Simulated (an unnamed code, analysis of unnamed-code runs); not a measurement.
# F centre in BaF2: optical absorption band against experiment, part 2 of 2

Aim: the optical absorption band of the F centre in BaF2, to be set beside the measurement. Set-up: PBEsol, 96-site cell, PBEsol lattice, 420 eV, k: the zone centre alone. The model is a cell of 96 host atoms with 1 F taken out. The excitation energy is a difference of total energies with one electron moved up within one spin channel. A local or semilocal functional is the cheapest first rung.

unnamed code; PBEsol, 96-site cell, PBEsol lattice, 420 eV, k: the zone centre alone.

So far, integral of the absolute spin density (μB): step 2 (relaxation, charge 0) 1.02.

## (3) Ground state

Both spins' levels are needed to pick the two between which the electron moves, so the ground state is solved with empty bands.

This step: plane-wave PAW DFT, PBEsol; single point of a defect supercell.

The input, ground/input.yaml:

```yaml
crystal:
  lattice:
    - [12.27562132, 0.0, 0.0]
    - [0.0, 12.27562132, 0.0]
    - [0.0, 0.0, 12.27562132]
  atoms:
    - { symbol: Ba, position: [2.9617e-05, 2.9617e-05, 2.9617e-05] }
    - { symbol: Ba, position: [0.0002738, 0.250069525, 0.250069525] }
[... 3 atom lines left out ...]
    - { symbol: F, position: [0.12621098, 0.375, 0.375] }
    - { symbol: F, position: [0.375, 0.12621098, 0.375] }
    - { symbol: F, position: [0.375, 0.375, 0.12621098] }
[... 6 atom lines left out ...]
    - { symbol: Ba, position: [0.247713057, 0.247713057, 0.502286943] }
[... 3 atom lines left out ...]
    - { symbol: F, position: [0.375, 0.375, 0.62378902] }
[... 1 atom line left out ...]
    - { symbol: F, position: [0.124561885, 0.374400509, 0.625438115] }
    - { symbol: F, position: [0.374400509, 0.124561885, 0.625438115] }
[... 3 atom lines left out ...]
    - { symbol: Ba, position: [0.247713057, 0.502286943, 0.247713057] }
[... 3 atom lines left out ...]
    - { symbol: F, position: [0.375, 0.62378902, 0.375] }
[... 18 atom lines left out ...]
    - { symbol: Ba, position: [0.502286943, 0.247713057, 0.247713057] }
[... 3 atom lines left out ...]
    - { symbol: F, position: [0.62378902, 0.375, 0.375] }
[... 30 atom lines left out ...]
    - { symbol: Ba, position: [0.502286943, 0.502286943, 0.502286943] }
[... 10 atom lines left out ...]
    - { symbol: F, position: [0.875, 0.875, 0.875] }
basis:
  ecutwfc: 420
  xc_grid: 2
hamiltonian:
  xc: pbesol
kpoints:
  mp_grid: { grid: [1, 1, 1] }
magnetization:
  spin_polarized: true
  initial_magnetization: 1
  spin_locking: { lock_magnetization: hard }
scf:
  occupations: { method: fermi_dirac, width: 0.01 }
  max_iter: 120
  n_extra_bands: 30
  lower_state_search: "off"
output:
  forces: true
  eigenvalues: true
  eigenstates: { localisation: true }
checkpoint:
  read: "../relax.run"
  write: "../ground.run"
  compress: false
  write_wavefunctions: true
  write_every: 100000
```

Started as:

```console
> dft run input.yaml --threads 2 --pin off --max-ram 4710MiB --backend cpu --events-out ev --progress --plain --runs-dir out
```

Numbers of over 12 decimals in the logs are rounded to 6 here.

Output:

```text
[...]
Warning: the band count 411 (scf.n_extra_bands) hosts the net moment |M| = 1.0000 μB (N_el = 761) but caps the reachable moment at 2·n_bands − N_el = 61.0000 μB, below the 476 bands that the automatic rule leaves for it — a moment growing past the seed, or [...]
[...]
Crystal: 95 atoms, lattice volume = 1849.824 Å³
Basis set: ecut = 420 eV, 36137 PW (Γ), exchange–correlation on 180×180×180 points (8 copies of the dense FFT grid, shifted against one another)
Bands: 411, of which v1, the nominal top of the filled ones, is band 381 counted from 1 (380 counted from 0)
Symmetry: 24 space group operations
[...]
k-points: 1
[...]
Starting moments: Σ|m| = 1 μB on 95 of 95 sites; this step starts from the density that it was given
[...]
--- Forces (eV/Å), atoms counted from 1 ---
  atom   1  Ba    -0.00003652    -0.00003652    -0.00003652
  atom   2  Ba    -0.00098772    -0.00034861    -0.00034861
  [... 3 atoms left out ...]
  atom   6  F     -0.00266169     0.00000000    -0.00000000
  atom   7  F     -0.00000000    -0.00266169     0.00000000
  atom   8  F     -0.00000000    -0.00000000    -0.00266169
  [... 6 atoms left out ...]
  atom  15  Ba     0.00146734     0.00146734    -0.00146734
  [... 3 atoms left out ...]
  atom  19  F     -0.00000000     0.00000000     0.00266169
  [... 6 atoms left out ...]
  atom  26  Ba     0.00146734    -0.00146734     0.00146734
  [... 3 atoms left out ...]
  atom  30  F     -0.00000000     0.00266169     0.00000000
  [... 18 atoms left out ...]
  atom  49  Ba    -0.00146734     0.00146734     0.00146734
  [... 3 atoms left out ...]
  atom  53  F      0.00266169     0.00000000    -0.00000000
  [... 30 atoms left out ...]
  atom  84  Ba    -0.00146734    -0.00146734    -0.00146734
  [... 11 atoms left out ...]
  max |Σ_I F_I| component: 2.60e-18 eV/Å
--- Band table (eV) ---
[...]
[key lines of the parts left out:]
SCF converged after 2 iterations
Magnetization: 1.0000 μB (381.0000 up, 380.0000 down)
Free energy (F): -238223.761686 eV
Fermi energy:    9.372414 (↑ 9.587273, ↓ 6.544775) eV
```

Elapsed: 63 s, on 2 threads of Arm Neoverse V1, shared host; peak memory 3.7 GiB.

Read from the output:

- free energy: -238223.7617 eV
- total moment: 1 μB
- integral of the absolute spin density: 1.022 μB
- spin contamination: 6.77e-4

States next to the filling edge at the first k-point, on the run's own zero (eigenstates.tsv). The participation number counts the atoms that a state is spread over, of 95; bands count from 0.

| spin | band | energy (eV) | occupation | participation | largest share on | share |
| --- | --- | --- | --- | --- | --- | --- |
| down | 374 | 3.252 | 1.00 | 49.5 | F93 | 0.04 |
| down | 375 | 3.252 | 1.00 | 48.2 | F20 | 0.04 |
| down | 376 | 3.252 | 1.00 | 49.0 | F19 | 0.04 |
| down | 377 | 3.256 | 1.00 | 50.5 | F23 | 0.03 |
| down | 378 | 3.256 | 1.00 | 49.4 | F23 | 0.04 |
| down | 379 | 3.256 | 1.00 | 48.4 | F35 | 0.04 |
| down | 380 | 9.814 | 0.00 | 37.3 | Ba15 | 0.06 |
| down | 381 | 10.492 | 0.00 | 69.4 | Ba15 | 0.04 |
| down | 382 | 10.492 | 0.00 | 70.0 | Ba49 | 0.04 |
| down | 383 | 10.492 | 0.00 | 75.8 | Ba84 | 0.03 |
| down | 384 | 10.535 | 0.00 | 33.6 | Ba15 | 0.07 |
| up | 375 | 3.251 | 1.00 | 47.4 | F35 | 0.04 |
| up | 376 | 3.251 | 1.00 | 49.0 | F79 | 0.04 |
| up | 377 | 3.255 | 1.00 | 46.7 | F23 | 0.05 |
| up | 378 | 3.255 | 1.00 | 47.8 | F35 | 0.05 |
| up | 379 | 3.255 | 1.00 | 46.3 | F59 | 0.05 |
| up | 380 | 8.931 | 1.00 | 10.8 | Ba15 | 0.14 |
| up | 381 | 10.244 | 0.00 | 85.8 | Ba15 | 0.02 |
| up | 382 | 10.382 | 0.00 | 38.3 | Ba15 | 0.07 |
| up | 383 | 10.382 | 0.00 | 41.4 | Ba84 | 0.06 |
| up | 384 | 10.382 | 0.00 | 38.5 | Ba84 | 0.06 |
| up | 385 | 10.688 | 0.00 | 61.2 | Ba75 | 0.04 |

Under PBEsol at the zone centre alone, the highest filled state is spin up, spread over 11 of 95 atoms, and the lowest empty one, 0.88 eV above it, is spin down, spread over 37 of 95 atoms.

The atoms' spheres hold 0.15 of the 1 μB, none over 0.03 μB.

## (4) Excited state at the ground state's structure

One electron is moved to the upper level and held there by its overlap; at the ground state's structure the energy difference is the vertical absorption.

This step: plane-wave PAW DFT, PBEsol; single point of a defect supercell.

excited/input.yaml, as its differences from ground/input.yaml of step 3:

```diff
@@ -43,4 +43,9 @@
 scf:
-  occupations: { method: fermi_dirac, width: 0.01 }
-  max_iter: 120
+  occupations:
+    method: fermi_dirac
+    width: 0.01
+    excite:
+      from: { channel: up, k: 0, band: v1, track: overlap }
+      to: { channel: up, k: 0, band: [c2, c4], track: overlap }
+  max_iter: 150
   n_extra_bands: 30
@@ -49,7 +54,5 @@
   forces: true
-  eigenvalues: true
-  eigenstates: { localisation: true }
 checkpoint:
-  read: "../relax.run"
-  write: "../ground.run"
+  read: "../ground.run"
+  write: "../excited.run"
   compress: false
```

Output:

```text
[...]
Crystal: 95 atoms, lattice volume = 1849.824 Å³
Basis set: ecut = 420 eV, 36137 PW (Γ), exchange–correlation on 180×180×180 points (8 copies of the dense FFT grid, shifted against one another)
Bands: 411, of which v1, the nominal top of the filled ones, is band 381 counted from 1 (380 counted from 0)
Symmetry: 24 space group operations
[...]
k-points: 1
Excitation: hole v1 ↑ at k 0, (0, 0, 0); particle c2 to c4 ↑ at k 0, (0, 0, 0); 1.000000e0 electrons a cell; the bands as a deck names them, k counted from 0 among the points solved; in brackets its point in fractional reciprocal coordinates
[...]
iter 1 solved again at ethr=2.49e-12 eV; its pass at ethr=3.10e-3 eV (dr2=1.90e-8 eV) is discarded
[...]
--- Forces (eV/Å), atoms counted from 1 ---
  atom   1  Ba     0.01142906     0.01142906     0.01142906
  atom   2  Ba     0.03439982    -0.02237667    -0.02237667
  [... 3 atoms left out ...]
  atom   6  F      0.14928977     0.00000000     0.00000000
  atom   7  F     -0.00000000     0.14928977     0.00000000
  atom   8  F     -0.00000000     0.00000000     0.14928977
  [... 6 atoms left out ...]
  atom  15  Ba    -0.18746957    -0.18746957     0.18746957
  [... 3 atoms left out ...]
  atom  19  F     -0.00000000    -0.00000000    -0.14928977
  [... 6 atoms left out ...]
  atom  26  Ba    -0.18746957     0.18746957    -0.18746957
  [... 3 atoms left out ...]
  atom  30  F     -0.00000000    -0.14928977    -0.00000000
  [... 18 atoms left out ...]
  atom  49  Ba     0.18746957    -0.18746957    -0.18746957
  [... 3 atoms left out ...]
  atom  53  F     -0.14928977     0.00000000     0.00000000
  [... 30 atoms left out ...]
  atom  84  Ba     0.18746957     0.18746957     0.18746957
  [... 11 atoms left out ...]
  max |Σ_I F_I| component: 7.11e-17 eV/Å
--- Band table (eV) ---
[...]
[key lines of the parts left out:]
Converged-ψ floor refinement (derivative, response, wavefunction or occupation consumer): ⟨swp⟩=1.5  Hψ=1647  notcnv=0
SCF converged after 13 iterations
Magnetization: 1.0000 μB (381.0000 up, 380.0000 down)
Free energy (F): -238222.228033 eV
Fermi energy:    6.204436 (↑ 6.780626, ↓ 6.201358) eV  (of the remaining states, beside the excitation)
```

Run time: 2.9 min. Hardware: 2 threads; peak memory 3.9 GiB.

In the SCF lines HF is the Harris–Foulkes energy and dr2 the Hartree energy of the density residual, in eV; the loop may stop once dr2 is under the threshold and the program's other checks hold. Hψ counts applications of the Hamiltonian.

Numbers from this step:

```yaml
free_energy: -238222.2280 eV
total_moment: 1 μB
integral_of_the_absolute_spin_density: 1.011 μB
spin_contamination: 8.25e-4
```

## (5) What came out

* difference of the two Kohn-Sham levels: 1.45 eV
* vertical absorption energy: 1.53 eV
* time of the whole chain: 13 min on 2 threads

In words: Vertical absorption energy: computed 1.53 eV, measured 2.03 eV; 0.50 eV below the measurement. The excited 2p-like state of an F centre is diffuse and lies near the conduction band, so small cells and semilocal functionals mix it with band states. The measured peak is a vertical transition broadened by phonons.

[Logs are printed without paths, hosts, clocks, repeated set-up lines and the standing remarks that a program may print on its own settings, such as how far it seeks lower states.]

[Hosts, paths, dates, database ids (printed as entryN), source tags and the programs' standing remarks are cut or masked in the printed files.]

[For some hosts the program warned that the k-mesh of the response run may be too coarse for force constants and the static dielectric constant; such warnings are not shown here.]
